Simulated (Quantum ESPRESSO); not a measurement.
# CdSe under uniaxial strain along [110], part 2 of 3

How do the gap, the valleys and the masses of CdSe change under stress along [110]? The cell was relaxed beforehand at this level; its volume lies 2.6 % under that of the starting entry.

Quantum ESPRESSO 7.5; DFT PBEsol, scalar-relativistic, plane waves, GBRV ultrasoft pseudopotentials.

So far, gap (eV): step 4 (band edges, strain +0 %) 0.450; step 6 (strain -0.005) 0.436; step 8 (strain 0.005) 0.433.

## (9) Cell, strain -1 %

The cell differs from the one that the last finished run ended in (c 4.325 → 4.260 Å, α 59.8 → 60.3°, β 59.8 → 60.3°; other edges change by under 0.2 %).

relax.in reads:

```
&control
   calculation = 'relax'
   prefix = 'x'
   outdir = './tmp'
   pseudo_dir = './pseudo'
   tprnfor = .true.
   tstress = .true.
   forc_conv_thr = 1.5d-04
   etot_conv_thr = 1.0d-06
   nstep = 40
/
&system
   ibrav = 0
   nat = 2
   ntyp = 2
   ecutwfc = 40.0
   ecutrho = 240.0
   occupations = 'smearing'
   smearing = 'gaussian'
   degauss = 0.001
/
&electrons
   conv_thr = 1.0d-10
   mixing_beta = 0.7
   electron_maxstep = 100
/
&ions
/
ATOMIC_SPECIES
 Cd    112.4140  Cd.upf
 Se     78.9710  Se.upf
CELL_PARAMETERS angstrom
    -0.015122208    3.027609545    3.061506873
     3.027609545   -0.015122208    3.061506873
     3.012487337    3.012487337    0.000000000
ATOMIC_POSITIONS crystal
 Cd     0.000000000   0.000000000   0.000000000
 Se     0.250000000   0.250000000   0.250000000
K_POINTS automatic
 8 8 8 0 0 0
```

On the command line:

```console
> OMP_NUM_THREADS=1 mpirun -n 4 pw.x -nk 4 -in relax.in > relax.out
```

The program printed:

```text
[banner, memory and clock lines left out]
Program PWSCF v.7.5

     Message from routine setup:
     using ibrav=0 with symmetry is DISCOURAGED, use correct ibrav instead

     G-vector sticks info

     bravais-lattice index     =            0
     lattice parameter (alat)  =       8.1367  a.u.
     unit-cell volume          =     378.7483 (a.u.)^3
     number of atoms/cell      =            2
     number of atomic types    =            2
[...]
bfgs converged in   6 scf cycles and   5 bfgs steps
     (criteria: energy <  1.0E-06 Ry, force <  1.5E-04 Ry/Bohr)

     End of BFGS Geometry Optimization

     Final energy             =    -157.8712119421 Ry

     File ./tmp/x.bfgs deleted, as requested
Begin final coordinates

ATOMIC_POSITIONS (crystal)
Cd              -0.0010703575       -0.0010703575        0.0010703575
Se               0.2510703575        0.2510703575        0.2489296425
End final coordinates

     XML data file, charge density, pseudopotentials, collected wavefunctions
[key lines of the parts left out:]
!    total energy              =    -157.87121194 Ry
the Fermi energy is     5.3992 ev
convergence has been achieved in   3 iterations
```

The job ended after 39 s (4 MPI ranks of Intel Xeon Platinum 8488C (Sapphire Rapids), shared host; peak memory 0.1 GiB; 2.6 min of CPU time).

Step by step:

| step | energy less that of the first step (eV) | largest force (eV/Å) |
| --- | --- | --- |
| 1 | 0.0000 | 0.0643 |
| 2 | -0.0002 | 0.0512 |
| 3 | -0.0003 | 0.0369 |
| 4 | -0.0004 | 0.0156 |
| 5 | -0.0004 | 0.0001 |
| 6 | -0.0004 | 0.0001 |

Final coordinates:

```xyz
2
Lattice="-0.0151 3.0276 3.0615 3.0276 -0.0151 3.0615 3.0125 3.0125 0.0000" Properties=species:S:1:pos:R:3 pbc="T T T"
Cd    0.0000    0.0000   -0.0066
Se    1.5062    1.5062    1.5373
```

With a free strain of -0.01 % and +0.61 %, built into this cell, the stress on the free axes is gone.

## (10) Band edges, strain -1 %

bands.in reads:

```
&control
  verbosity = 'high'
   calculation = 'bands'
   prefix = 'x'
   outdir = './tmp'
   pseudo_dir = './pseudo'
/
&system
  nbnd = 17
   ibrav = 0
   nat = 2
   ntyp = 2
   ecutwfc = 40.0
   ecutrho = 240.0
   occupations = 'smearing'
   smearing = 'gaussian'
   degauss = 0.001
/
&electrons
  diago_full_acc = .true.
  diago_thr_init = 1.0d-9
   conv_thr = 1.0d-10
   mixing_beta = 0.7
   electron_maxstep = 100
/
ATOMIC_SPECIES
 Cd    112.4140  Cd.upf
 Se     78.9710  Se.upf
CELL_PARAMETERS angstrom
    -0.015122208    3.027609545    3.061506873
     3.027609545   -0.015122208    3.061506873
     3.012487337    3.012487337    0.000000000
ATOMIC_POSITIONS crystal
 Cd    -0.001070358  -0.001070358   0.001070358
 Se     0.251070358   0.251070358   0.248929642
K_POINTS crystal
 106
   0.000000000  0.000000000  0.000000000 1
  -0.000019254  0.003854872  0.003835618 1
   0.003854872 -0.000019254  0.003835618 1
   0.003898032  0.003898032  0.000000000 1
   0.002712192  0.002712192  0.005424383 1
  -0.002739421  0.002739421  0.000000000 1
   0.002742710  0.005482131  0.002712192 1
  -0.002769939 -0.000030518  0.002712192 1
      [... 98 more points cut here ...]
```

On the command line:

```console
> OMP_NUM_THREADS=1 mpirun -n 4 pw.x -nk 4 -in bands.in > bands.out
```

The program printed:

```text
[banner, memory and clock lines left out]
Program PWSCF v.7.5

     Atomic positions and unit cell read from directory:
     ./tmp/x.save/

     Message from routine setup:
     using ibrav=0 with symmetry is DISCOURAGED, use correct ibrav instead

     G-vector sticks info

     bravais-lattice index     =            0
     lattice parameter (alat)  =       8.1367  a.u.
     unit-cell volume          =     378.7483 (a.u.)^3
     number of atoms/cell      =            2
     number of atomic types    =            2
     number of electrons       =        18.00
[...]
k = 0.0055 0.0000 0.0000 (  1635 PWs)   bands (ev):

    -7.4397  -2.6919  -2.6896  -2.6838  -2.3056  -2.3022   5.1980   5.2107
[...]
17.0161

          k = 0.0000 0.0055 0.0000 (  1635 PWs)   bands (ev):

[...]
17.0161

          k = 0.0000 0.0000 0.0055 (  1635 PWs)   bands (ev):

[...]
17.0223

     [... levels at further points cut ...]
          k = 0.0119-0.0119-0.0119 (  1633 PWs)   bands (ev):

    -7.4387  -2.6914  -2.6890  -2.6835  -2.3056  -2.3022   5.1390   5.2018
     5.2561   5.7440  11.0004  11.0631  11.1212  14.8204  16.2283  16.4065
    17.0429

     XML data file, pseudopotentials, collected wavefunctions
```

It took 13 s on 4 MPI ranks; peak memory 0.1 GiB.

Principal masses from central differences at 0.008 and 0.03 1/Å; none where several bands meet, where no mass tensor could be fitted or where the gap at the point is too small for a parabola; 0.04 and 0.08 1/Å away from Γ, extrapolated to zero step, since the plane-wave count jumps with k; none for the valence maximum, since another band lies close below it and the curvature changes within a few kT or between the two step lengths. Band extrema:

```
      band  point  k1  k2  k3  valleys in the zone  degeneracy  E - E_VBM (eV)  direct gap there (eV)  m1 (m_e)  m2 (m_e)  m3 (m_e)  DOS mass of one valley (m_e)  conductivity mass (m_e)  non-parabolicity (1/eV)
conduction      Γ   0   0   0                    1           1          0.4206                 0.4206     0.044    0.0461    0.0478                         0.046                   0.0459                      2.1
   valence      Γ   0   0   0                    1           1               0                 0.4206         -         -         -                             -                        -                        -
```

The gap is 0.421 eV, -29 meV against the first member of the series.

## (11) Cell, strain +1 %

The cell differs from the one that the last finished run ended in (a 4.306 → 4.296 Å, b 4.306 → 4.296 Å, c 4.260 → 4.346 Å, α 60.3 → 59.6°, β 60.3 → 59.6°).

relax.in, as its differences from that of step 9:

```diff
@@ -32,5 +32,5 @@
 CELL_PARAMETERS angstrom
-    -0.015122208    3.027609545    3.061506873
-     3.027609545   -0.015122208    3.061506873
-     3.012487337    3.012487337    0.000000000
+     0.014962323    3.058383344    3.017034050
+     3.058383344    0.014962323    3.017034050
+     3.073345667    3.073345667    0.000000000
 ATOMIC_POSITIONS crystal
```

On the command line:

```console
> OMP_NUM_THREADS=1 mpirun -n 4 pw.x -nk 4 -in relax.in > relax.out
```

The program printed:

```text
[banner, memory and clock lines left out]
Program PWSCF v.7.5

     Message from routine setup:
     using ibrav=0 with symmetry is DISCOURAGED, use correct ibrav instead

     G-vector sticks info

     bravais-lattice index     =            0
     lattice parameter (alat)  =       8.1184  a.u.
     unit-cell volume          =     380.8731 (a.u.)^3
     number of atoms/cell      =            2
     number of atomic types    =            2
[...]
bfgs converged in   6 scf cycles and   5 bfgs steps
     (criteria: energy <  1.0E-06 Ry, force <  1.5E-04 Ry/Bohr)

     End of BFGS Geometry Optimization

     Final energy             =    -157.8712329330 Ry

     File ./tmp/x.bfgs deleted, as requested
Begin final coordinates

ATOMIC_POSITIONS (crystal)
Cd               0.0010587697        0.0010587697       -0.0010587697
Se               0.2489412303        0.2489412303        0.2510587697
End final coordinates

     XML data file, charge density, pseudopotentials, collected wavefunctions
[key lines of the parts left out:]
!    total energy              =    -157.87123293 Ry
the Fermi energy is     5.3151 ev
convergence has been achieved in   3 iterations
```

Elapsed: 42 s, on 4 MPI ranks; peak memory 0.1 GiB.

With a free strain of +0.02 % and -0.85 %, built into this cell, the stress on the free axes is gone.

## (12) Band edges, strain +1 %

bands.in reads:

```
&control
  verbosity = 'high'
   calculation = 'bands'
   prefix = 'x'
   outdir = './tmp'
   pseudo_dir = './pseudo'
/
&system
  nbnd = 17
   ibrav = 0
   nat = 2
   ntyp = 2
   ecutwfc = 40.0
   ecutrho = 240.0
   occupations = 'smearing'
   smearing = 'gaussian'
   degauss = 0.001
/
&electrons
  diago_full_acc = .true.
  diago_thr_init = 1.0d-9
   conv_thr = 1.0d-10
   mixing_beta = 0.7
   electron_maxstep = 100
/
ATOMIC_SPECIES
 Cd    112.4140  Cd.upf
 Se     78.9710  Se.upf
CELL_PARAMETERS angstrom
     0.014962323    3.058383344    3.017034050
     3.058383344    0.014962323    3.017034050
     3.073345667    3.073345667    0.000000000
ATOMIC_POSITIONS crystal
 Cd     0.001058770   0.001058770  -0.001058770
 Se     0.248941230   0.248941230   0.251058770
K_POINTS crystal
 106
   0.000000000  0.000000000  0.000000000 1
   0.000019051  0.003894055  0.003913105 1
   0.003894055  0.000019051  0.003913105 1
   0.003841407  0.003841407  0.000000000 1
   0.002766983  0.002766983  0.005533966 1
  -0.002740042  0.002740042  0.000000000 1
   0.002729756  0.005469797  0.002766983 1
  -0.002702814  0.000037227  0.002766983 1
      [... 98 more points cut here ...]
```

On the command line:

```console
> OMP_NUM_THREADS=1 mpirun -n 4 pw.x -nk 4 -in bands.in > bands.out
```

The program printed:

```text
[banner, memory and clock lines left out]
Program PWSCF v.7.5

     Atomic positions and unit cell read from directory:
     ./tmp/x.save/

     Message from routine setup:
     using ibrav=0 with symmetry is DISCOURAGED, use correct ibrav instead

     G-vector sticks info

     bravais-lattice index     =            0
     lattice parameter (alat)  =       8.1184  a.u.
     unit-cell volume          =     380.8731 (a.u.)^3
     number of atoms/cell      =            2
     number of atomic types    =            2
     number of electrons       =        18.00
[...]
k = 0.0055-0.0000 0.0000 (  1643 PWs)   bands (ev):

    -7.4765  -2.7418  -2.7373  -2.7337  -2.3612  -2.3572   5.1165   5.1589
[...]
16.9688

          k =-0.0000 0.0055 0.0000 (  1643 PWs)   bands (ev):

[...]
16.9688

          k =-0.0000-0.0000 0.0055 (  1643 PWs)   bands (ev):

[...]
16.9659

     [... levels at further points cut ...]
          k = 0.0118-0.0118-0.0118 (  1642 PWs)   bands (ev):

    -7.4756  -2.7415  -2.7367  -2.7333  -2.3612  -2.3573   5.0966   5.1168
     5.1740   5.6666  10.9442  10.9913  11.0433  14.7301  16.1344  16.3290
    17.0186

     XML data file, pseudopotentials, collected wavefunctions
```

Run time: 13 s. Hardware: 4 MPI ranks; peak memory 0.1 GiB.

Principal masses from central differences at 0.008 and 0.03 1/Å; none where several bands meet, where no mass tensor could be fitted or where the gap at the point is too small for a parabola; 0.04 and 0.08 1/Å away from Γ, extrapolated to zero step, since the plane-wave count jumps with k; none for the valence maximum, since another band lies close below it and the curvature changes within a few kT or between the two step lengths. Band extrema:

| band | point | k1 | k2 | k3 | valleys in the zone | degeneracy | E - E_VBM (eV) | direct gap there (eV) | m1 (m_e) | m2 (m_e) | m3 (m_e) | DOS mass of one valley (m_e) | conductivity mass (m_e) | non-parabolicity (1/eV) |
| --- | --- | --- | --- | --- | --- | --- | --- | --- | --- | --- | --- | --- | --- | --- |
| conduction | Γ | 0 | 0 | 0 | 1 | 1 | 0.4177 | 0.4177 | 0.0431 | 0.0453 | 0.0472 | 0.0452 | 0.0451 | 2.1 |
| valence | Γ | 0 | 0 | 0 | 1 | 1 | 0 | 0.4177 | - | - | - | - | - | - |

The gap is 0.418 eV, -32 meV against the first member of the series.

## (13) Cell, strain -1.5 %

The cell differs from the one that the last finished run ended in (a 4.296 → 4.308 Å, b 4.296 → 4.308 Å, c 4.346 → 4.239 Å, α 59.6 → 60.5°, β 59.6 → 60.5°, γ 60.1 → 59.9°).

relax.in, as its differences from that of step 11:

```diff
@@ -32,5 +32,5 @@
 CELL_PARAMETERS angstrom
-     0.014962323    3.058383344    3.017034050
-     3.058383344    0.014962323    3.017034050
-     3.073345667    3.073345667    0.000000000
+    -0.022618179    3.019890933    3.072469183
+     3.019890933   -0.022618179    3.072469183
+     2.997272754    2.997272754    0.000000000
 ATOMIC_POSITIONS crystal
```

On the command line:

```console
> OMP_NUM_THREADS=1 mpirun -n 4 pw.x -nk 4 -in relax.in > relax.out
```

The program printed:

```text
[banner, memory and clock lines left out]
Program PWSCF v.7.5

     Message from routine setup:
     using ibrav=0 with symmetry is DISCOURAGED, use correct ibrav instead

     G-vector sticks info

     bravais-lattice index     =            0
     lattice parameter (alat)  =       8.1413  a.u.
     unit-cell volume          =     378.1571 (a.u.)^3
     number of atoms/cell      =            2
     number of atomic types    =            2
[...]
bfgs converged in   6 scf cycles and   5 bfgs steps
     (criteria: energy <  1.0E-06 Ry, force <  1.5E-04 Ry/Bohr)

     End of BFGS Geometry Optimization

     Final energy             =    -157.8711344258 Ry

     File ./tmp/x.bfgs deleted, as requested
Begin final coordinates

ATOMIC_POSITIONS (crystal)
Cd              -0.0015997061       -0.0015997061        0.0015997061
Se               0.2515997061        0.2515997061        0.2484002939
End final coordinates

     XML data file, charge density, pseudopotentials, collected wavefunctions
[key lines of the parts left out:]
!    total energy              =    -157.87113443 Ry
the Fermi energy is     5.4216 ev
convergence has been achieved in   2 iterations
```

Wall time 43 s (4 MPI ranks); peak memory 0.1 GiB.

With a free strain of -0.01 % and +0.97 %, built into this cell, the stress on the free axes is gone.

## (14) Band edges, strain -1.5 %

bands.in reads:

```
&control
  verbosity = 'high'
   calculation = 'bands'
   prefix = 'x'
   outdir = './tmp'
   pseudo_dir = './pseudo'
/
&system
  nbnd = 17
   ibrav = 0
   nat = 2
   ntyp = 2
   ecutwfc = 40.0
   ecutrho = 240.0
   occupations = 'smearing'
   smearing = 'gaussian'
   degauss = 0.001
/
&electrons
  diago_full_acc = .true.
  diago_thr_init = 1.0d-9
   conv_thr = 1.0d-10
   mixing_beta = 0.7
   electron_maxstep = 100
/
ATOMIC_SPECIES
 Cd    112.4140  Cd.upf
 Se     78.9710  Se.upf
CELL_PARAMETERS angstrom
    -0.022618179    3.019890933    3.072469183
     3.019890933   -0.022618179    3.072469183
     2.997272754    2.997272754    0.000000000
ATOMIC_POSITIONS crystal
 Cd    -0.001599706  -0.001599706   0.001599706
 Se     0.251599706   0.251599706   0.248400294
K_POINTS crystal
 106
   0.000000000  0.000000000  0.000000000 1
  -0.000028798  0.003845045  0.003816246 1
   0.003845045 -0.000028798  0.003816246 1
   0.003911989  0.003911989  0.000000000 1
   0.002698494  0.002698494  0.005396987 1
  -0.002739221  0.002739221  0.000000000 1
   0.002745831  0.005485051  0.002698494 1
  -0.002786558 -0.000047337  0.002698494 1
      [... 98 more points cut here ...]
```

On the command line:

```console
> OMP_NUM_THREADS=1 mpirun -n 4 pw.x -nk 4 -in bands.in > bands.out
```

The program printed:

```text
[banner, memory and clock lines left out]
Program PWSCF v.7.5

     Atomic positions and unit cell read from directory:
     ./tmp/x.save/

     Message from routine setup:
     using ibrav=0 with symmetry is DISCOURAGED, use correct ibrav instead

     G-vector sticks info

     bravais-lattice index     =            0
     lattice parameter (alat)  =       8.1413  a.u.
     unit-cell volume          =     378.1571 (a.u.)^3
     number of atoms/cell      =            2
     number of atomic types    =            2
     number of electrons       =        18.00
[...]
k = 0.0055-0.0000 0.0000 (  1615 PWs)   bands (ev):

    -7.4288  -2.6798  -2.6762  -2.6671  -2.2912  -2.2858   5.2021   5.2252
[...]
16.9668

          k =-0.0000 0.0055 0.0000 (  1615 PWs)   bands (ev):

[...]
16.9668

          k =-0.0000-0.0000 0.0055 (  1615 PWs)   bands (ev):

[...]
16.9735

     [... levels at further points cut ...]
          k = 0.0119-0.0119-0.0119 (  1615 PWs)   bands (ev):

    -7.4278  -2.6793  -2.6756  -2.6668  -2.2913  -2.2858   5.1489   5.2110
     5.2938   5.7644  10.9922  11.0849  11.1713  14.8453  16.1959  16.4784
    16.9991

     XML data file, pseudopotentials, collected wavefunctions
```

Run time: 15 s. Hardware: 4 MPI ranks; peak memory 0.1 GiB; 59 s of CPU time.

Principal masses from central differences at 0.008 and 0.03 1/Å; none where several bands meet, where no mass tensor could be fitted or where the gap at the point is too small for a parabola; 0.04 and 0.08 1/Å away from Γ, extrapolated to zero step, since the plane-wave count jumps with k; none for the valence maximum, since another band lies close below it and the curvature changes within a few kT or between the two step lengths. Band extrema:

| band | point | k1 | k2 | k3 | valleys in the zone | degeneracy | E - E_VBM (eV) | direct gap there (eV) | m1 (m_e) | m2 (m_e) | m3 (m_e) | DOS mass of one valley (m_e) | conductivity mass (m_e) | non-parabolicity (1/eV) |
| --- | --- | --- | --- | --- | --- | --- | --- | --- | --- | --- | --- | --- | --- | --- |
| conduction | Γ | 0 | 0 | 0 | 1 | 1 | 0.4038 | 0.4038 | 0.0431 | 0.0463 | 0.049 | 0.0461 | 0.046 | 2.1 |
| valence | Γ | 0 | 0 | 0 | 1 | 1 | 0 | 0.4038 | - | - | - | - | - | - |

The gap is 0.404 eV, -46 meV against the first member of the series.

## (15) Cell, strain +1.5 %

The cell differs from the one that the last finished run ended in (a 4.308 → 4.294 Å, b 4.308 → 4.294 Å, c 4.239 → 4.368 Å, α 60.5 → 59.4°, β 60.5 → 59.4°, γ 59.9 → 60.2°).

relax.in, as its differences from that of step 13:

```diff
@@ -32,5 +32,5 @@
 CELL_PARAMETERS angstrom
-    -0.022618179    3.019890933    3.072469183
-     3.019890933   -0.022618179    3.072469183
-     2.997272754    2.997272754    0.000000000
+     0.022370527    3.066189722    3.005495544
+     3.066189722    0.022370527    3.005495544
+     3.088560250    3.088560250    0.000000000
 ATOMIC_POSITIONS crystal
```

On the command line:

```console
> OMP_NUM_THREADS=1 mpirun -n 4 pw.x -nk 4 -in relax.in > relax.out
```

The program printed:

```text
[banner, memory and clock lines left out]
Program PWSCF v.7.5

     Message from routine setup:
     using ibrav=0 with symmetry is DISCOURAGED, use correct ibrav instead

     G-vector sticks info

     bravais-lattice index     =            0
     lattice parameter (alat)  =       8.1137  a.u.
     unit-cell volume          =     381.3446 (a.u.)^3
     number of atoms/cell      =            2
     number of atomic types    =            2
[...]
bfgs converged in   6 scf cycles and   5 bfgs steps
     (criteria: energy <  1.0E-06 Ry, force <  1.5E-04 Ry/Bohr)

     End of BFGS Geometry Optimization

     Final energy             =    -157.8711697461 Ry

     File ./tmp/x.bfgs deleted, as requested
Begin final coordinates

ATOMIC_POSITIONS (crystal)
Cd               0.0015810827        0.0015810827       -0.0015810827
Se               0.2484189173        0.2484189173        0.2515810827
End final coordinates

     XML data file, charge density, pseudopotentials, collected wavefunctions
[key lines of the parts left out:]
!    total energy              =    -157.87116975 Ry
the Fermi energy is     5.2963 ev
convergence has been achieved in   3 iterations
```

It took 48 s on 4 MPI ranks; peak memory 0.1 GiB.

With a free strain of +0.03 % and -1.23 %, built into this cell, the stress on the free axes is gone.

(Part 2 of 3 ends here.)

[Launcher and loader lines and one remark on files are left out of these logs.]

[Logs are printed without paths, hosts, clocks, repeated set-up lines and the standing remarks that a program may print on its own settings, such as how far it seeks lower states.]

[Hosts, paths, dates, database ids (printed as entryN), source tags and the programs' standing remarks are cut or masked in the printed files.]
